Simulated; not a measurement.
# Si_In (+1) in a 80-atom cell of In2O3 (R-3c), part 2 of 2

How does the lattice of In2O3 (R-3c) respond to Si_In at charge +1, and which states lie at the filling edge? The model is a cell of 80 host atoms with 1 In taken out and 1 Si put in.

Plane-wave PAW DFT, r2SCAN; relaxation and single points of a defect supercell at fixed charge in a uniform background.

So far: The structure; Relaxation, r2SCAN.

### 3. Levels and charges at this geometry

Level of this step: plane-wave PAW DFT, r2SCAN; single point of a charged defect supercell on the structure relaxed with r2SCAN; PAW set soft_1.

Defect states can disperse in a cell of this size, so the energy is taken again at a 2×2×2 shifted mesh, on the relaxed structure. This run also reports how far each state near the gap is spread.

The sampling is now a 2×2×2 shifted mesh.

File qp1.point/input.yaml:

```yaml
crystal:
  checkpoint: "../qp1.relax.run"
  host: checkpoint
total_charge: 1
basis:
  ecutwfc: 500
  xc_grid: 2
hamiltonian:
  xc: r2scan
  pseudopotentials: { kind: paw, paw: { folder: soft_1 } }
kpoints:
  mp_grid: { grid: [2, 2, 2], shift: [0.5, 0.5, 0.5] }
scf:
  occupations: { method: fermi_dirac, width: 0.01 }
  max_iter: 100
output:
  forces: true
  eigenvalues: true
  charged_corrections:
    epsilon: [5.22, 5.22, 4.98]
    static_epsilon: [12.14, 12.14, 15.15]
    defect_position: [0.428533, 0.428533, 0.428533]
  eigenstates: { localisation: true }
  populations: true
  band_densities: [{ bands: [v1, v1] }, { bands: [c1, c1] }]
  write_density: true
  write_potential: true
  volumetric_format: npy
checkpoint:
  read: "../qp1.relax.run"
  write: "../qp1.point.run"
  compress: false
  write_wavefunctions: false
  write_every: 100000
```

Command:

```console
dft run input.yaml --threads 4 --pin off --max-ram 15073MiB --backend cpu --events-out ev --progress --plain --runs-dir out
```

Numbers of over 12 decimals in the logs are rounded to 6 here.

The log of the run:

```text
[...]
crystal.checkpoint: the structure is that of <dir>, a `relax` run, at its step 6: its result, under r2scan at a charge of 1 e; 80 atoms read, 0 with a starting moment; crystal.structure_sha256 for this input is
[...]
Crystal: 80 atoms, lattice volume = 1020.616 Å³
Basis set: ecut = 500 eV, 25859 PW (Γ), exchange–correlation on 180×180×180 points (8 copies of the dense FFT grid, shifted against one another)
Bands: 427, of which v1, the nominal top of the filled ones, is band 347 counted from 1 (346 counted from 0)
Symmetry: 1 space group operations
[...]
k-points: 4 of 8 (time reversal used)
[...]
Stability of the state it starts from, as read at its close in the unpolarized treatment: not read negative (Ritz values of 1 − χ₀K, real part plus size of imaginary part, from 1.0 to 1.4, by its mixing steps under no symmetry)
[...]
SCF iter   6: F=-201932.777427 eV  HF=-201932.777427 eV  |F-HF|=1.57e-8  |Δ(HF+E_count)|=   1.05e-7  Δρ=2.31e-6  dr2=4.89e-8  dr2_τ=4.71e-9  ethr=1.44e-11  ⟨swp⟩=6.0  Hψ=10671  notcnv=0
SCF 1 converged in 6 iterations: F = -201932.777427 eV  dr2 = 4.89e-8
[...]
SCF converged after 6 iterations
Free energy (F): -201932.777427 eV
[...]
Internal energy: -201932.777427 eV  (E = F + TS)
E sigma→0 (E₀):  -201932.777427 eV
Fermi energy:    9.455747 eV
[...]
--- Forces (eV/Å), atoms counted from 1 ---
  atom   1  In    -0.00058695     0.00034370    -0.01102676
  atom   2  Si    -0.00017945     0.00054490    -0.02737537
  [... 13 atoms left out ...]
  atom  16  O     -0.01878464     0.02827542    -0.00673777
  [... 2 atoms left out ...]
  atom  19  O     -0.00664804     0.00097284     0.01135919
  [... 7 atoms left out ...]
  atom  27  O      0.03392455     0.00136518    -0.00797289
  atom  28  O      0.00576710     0.00606835     0.01231936
  [... 5 atoms left out ...]
  atom  34  In    -0.01175719    -0.00161662    -0.00182225
  [... 10 atoms left out ...]
  atom  45  O     -0.01551836    -0.03078600    -0.00704395
  [... 4 atoms left out ...]
  atom  50  O      0.00356934    -0.00761286     0.01089951
  [... 3 atoms left out ...]
  atom  54  In     0.00721026    -0.00727770    -0.00260850
  [... 26 atoms left out ...]
  max |Σ_I F_I| component: 1.20e-4 eV/Å
[...]
F Makov-Payne    = n/a  (the rows are of the electrons' constant alone; dft place-levels tells what screens the charge)
[...]
--- Band table (eV) ---
[...]
[... further k-points left out ...]
--- Löwdin populations: 80 sites ---
  site symbol       q [e]
     0     In     11.7310
     1     Si      2.3953
  [... 13 atoms left out ...]
    15      O      6.7547
  [... 2 atoms left out ...]
    18      O      6.7634
  [... 7 atoms left out ...]
    26      O      6.7547
    27      O      6.7634
  [... 5 atoms left out ...]
    33     In     11.7367
  [... 10 atoms left out ...]
    44      O      6.7547
  [... 4 atoms left out ...]
    49      O      6.7634
  [... 3 atoms left out ...]
    53     In     11.7367
  [... 26 atoms left out ...]
  spilling = 0.003791 (of n_electrons = 694.000000)
--- Band densities, each state counted as filled ---
  window                                       electrons  max residual (eV)  cut levels
  bands: [v1, v1]                               2.000000             2.7e-9           0
  bands: [c1, c1]                               2.000000             4.3e-5           0
```

The job ended after 4.2 min (4 threads of Arm Neoverse V1, shared host; peak memory 9.4 GiB).

Under r2SCAN at a 2×2×2 shifted mesh the largest force component on this structure is 0.03 eV/Å.

States next to the filling edge at the first k-point, on the run's own zero (eigenstates.tsv). The participation number counts the atoms that a state is spread over, of 80; bands count from 0.

| spin | band | energy (eV) | occupation | participation | largest share on | share |
| --- | --- | --- | --- | --- | --- | --- |
| both | 341 | 8.257 | 2.00 | 32.2 | O20 | 0.06 |
| both | 342 | 8.273 | 2.00 | 38.8 | O59 | 0.05 |
| both | 343 | 8.300 | 2.00 | 39.7 | O29 | 0.05 |
| both | 344 | 8.344 | 2.00 | 32.7 | O19 | 0.07 |
| both | 345 | 8.399 | 2.00 | 16.2 | O19 | 0.12 |
| both | 346 | 8.401 | 2.00 | 14.8 | O28 | 0.13 |
| both | 347 | 10.497 | 0.00 | 79.0 | In71 | 0.02 |
| both | 348 | 12.301 | 0.00 | 78.9 | In71 | 0.02 |
| both | 349 | 13.480 | 0.00 | 68.1 | In41 | 0.02 |
| both | 350 | 13.549 | 0.00 | 70.9 | In53 | 0.02 |
| both | 351 | 13.601 | 0.00 | 41.9 | In71 | 0.09 |

Under r2SCAN at the first k-point of a 2×2×2 shifted mesh, the highest filled state is spread over 15 of 80 atoms, and the lowest empty one, 2.10 eV above it, is spread over 79 of 80 atoms.

Löwdin populations of the atoms near the centre, and their excess over far atoms of the same element, which can also hold differences between inequivalent host sites (the log counts sites from 0):

| atom | distance from the centre (Å) | electrons | excess |
| --- | --- | --- | --- |
| Si2 | 0.15 | 2.395 | - |
| O19 | 1.72 | 6.763 | -0.015 |
| O28 | 1.72 | 6.763 | -0.015 |
| O50 | 1.72 | 6.763 | -0.015 |
| O27 | 2.07 | 6.755 | -0.024 |
| O16 | 2.07 | 6.755 | -0.024 |
| O45 | 2.07 | 6.755 | -0.024 |
| In1 | 3.16 | 11.731 | -0.005 |

Smooth density of the highest filled band in the ac plane at fractional y = 0.429, through the centre, with atoms of Si and O and In within 0.45 Å of it.

Ten steps, logarithmic in the rise over the least value, from '0' (0.00 Å⁻³) to '9' (0.20 Å⁻³), each cell a mean:
```
000000000000000000000001000000100
000000000000001000000001100000110
000000000000000000000000000000010
000000000000000000000000000000000
000000000000000000000000000000000
210000000000001210000000000000011
331000111000000221000000000000012
232001244332100022200001222100001
111000257876420001110000233310000
000000146998741000000000012210000
000000013675542000000000000000000
000000100122121011100000000000000
000001222000000012210000000000000
000001244310000002221000111000000
000000135531000000111000011000000
000000012331000000000000000000000
000000000110011011000000000000000
000000000000024544310000000000011
110000011100024666531000000000023
211000024420002455432000121000012
011000013542000122211000123310000
000000000121000000000000012320000
000000000000000000000000000110000
000000000000000000000000000000000
```
Columns run along a (11.6 Å), rows up along c (11.6 Å). Atoms in or near the plane, at fractional coordinates: Si at (0.42, 0.42), O at (0.28, 0.12), In at (0.43, 0.93), O at (0.30, 0.59), In at (0.93, 0.43), In at (0.93, 0.93), O at (0.77, 0.63).

Smooth density of the lowest empty band in the ac plane at fractional y = 0.429, through the centre, with atoms of Si and O and In within 0.45 Å of it.

Ten even steps from '0' (-0.26 × 1e-2 Å⁻³) to '9' (1.55 × 1e-2 Å⁻³), each cell a mean:
```
322111111223211332211111112231123
322111111122200122211111111221002
332222211112221123222222111122212
332222222211222233222222222122223
222222333322211222222222332221112
212222233333211221122222222221122
631122222223221354211111122222124
442121112222221134211111244212112
121122113883111111112221258511111
111222211597211111112222123321111
222222211123211111122222221111222
222222111122222111112222222222232
222111111122222221111111112221123
322111111122222221111111111221002
322222211112222222111122111122112
332222222111122222111122222112223
222222222221112222111122332221122
211222222222112332111112222221122
631111111222211354211111122222125
542121113421111123211211243211112
121122113763111111112221147411111
111222221243111111122222123321111
222222222111122222222222221112222
222222222222223222222222222222332
```
Columns run along a (11.6 Å), rows up along c (11.6 Å). Atoms in or near the plane, at fractional coordinates: Si at (0.42, 0.42), O at (0.28, 0.12), In at (0.43, 0.93), O at (0.30, 0.59), In at (0.93, 0.43), In at (0.93, 0.93), O at (0.77, 0.63).

Valence density in the ac plane at fractional y = 0.429, through the centre, with atoms of Si and O and In within 0.45 Å of it. It is the smooth field of the valence electrons, not physical close to the nuclei.

Ten steps, logarithmic in the rise over the least value, from '0' (0.03 × 1e0 e/Å³) to '9' (9.64 × 1e0 e/Å³), each cell a mean:
```
200001122125788631000012222368875
421001233324799963100012333258998
631000134432478874210012343225888
421000123332235653200012333212356
321000123332122332100001233211233
531000012332223554210011233322345
764100012332223576421012443321246
665310124443112466532113566421125
344321135775310134432112477642002
012211124787531001122111246642100
000011112467641000000100113333100
000000111134442100000011111355531
100000122222322221100012222368874
421000134433211222210012333258998
521000124443321222211012343236898
421000123333223322111012333212456
221000123332223442100012333211233
431000123332124665310012233211345
753101234432113576521012443211246
665311246653111355532113566421135
344321135775310012332112467642012
112211113565420000111111245642100
000011001234321000000010012333200
000000110124553200000011111345531
```
Columns run along a (11.6 Å), rows up along c (11.6 Å). Atoms in or near the plane, at fractional coordinates: Si at (0.42, 0.42), O at (0.28, 0.12), In at (0.43, 0.93), O at (0.30, 0.59), In at (0.93, 0.43), In at (0.93, 0.93), O at (0.77, 0.63).

### 4. Results

```yaml
charge: +1
total_moment: none, the run has no spin polarisation
energy_gained_in_the_first_finished_relaxation_of_this_state_as_set_up: 5.08 eV, from the randomly displaced start
largest_displacement_from_the_ideal_sites: 0.41 Å
neighbours_of_si2: O 1.78, O 1.78, O 1.78, O 1.97, O 1.97, O 1.97 Å
move_of_si2_off_its_site: 0.15 Å
highest_filled_state_at_the_first_k_point: spread over 15 of 80 atoms
lowest_empty_state_at_the_first_k_point: 2.10 eV above it, spread over 79 of 80 atoms
```

What this shows: At charge +1 the cell relaxes by 5.08 eV from its start (a figure that depends in part on that start) in its first finished relaxation; after the last one (r2SCAN) atoms stand up to 0.41 Å from the ideal sites; at the first k-point the highest filled state is spread over 15 of 80 atoms and the lowest empty one lies 2.10 eV above it. The energy fell by 5.075 eV from the randomly displaced start; against the sites as typed, O50 ends farthest off, by 0.41 Å, once the mean shift is taken out. What this leaves open: r2SCAN makes the gap too small and tends to spread out bound carriers; spin–orbit coupling, which can matter with heavy atoms, is left out.

[Logs are printed without paths, hosts, clocks, repeated set-up lines and the standing remarks that a program may print on its own settings, such as how far it seeks lower states.]

[Hosts, paths, dates, database ids (printed as entryN), source tags and the programs' standing remarks are cut or masked in the printed files.]

[A defect's name tells the site on which it was built; relaxed atoms can leave that site.]

[For some hosts the program warned that the k-mesh of the response run may be too coarse for force constants and the static dielectric constant; such warnings are not shown here.]
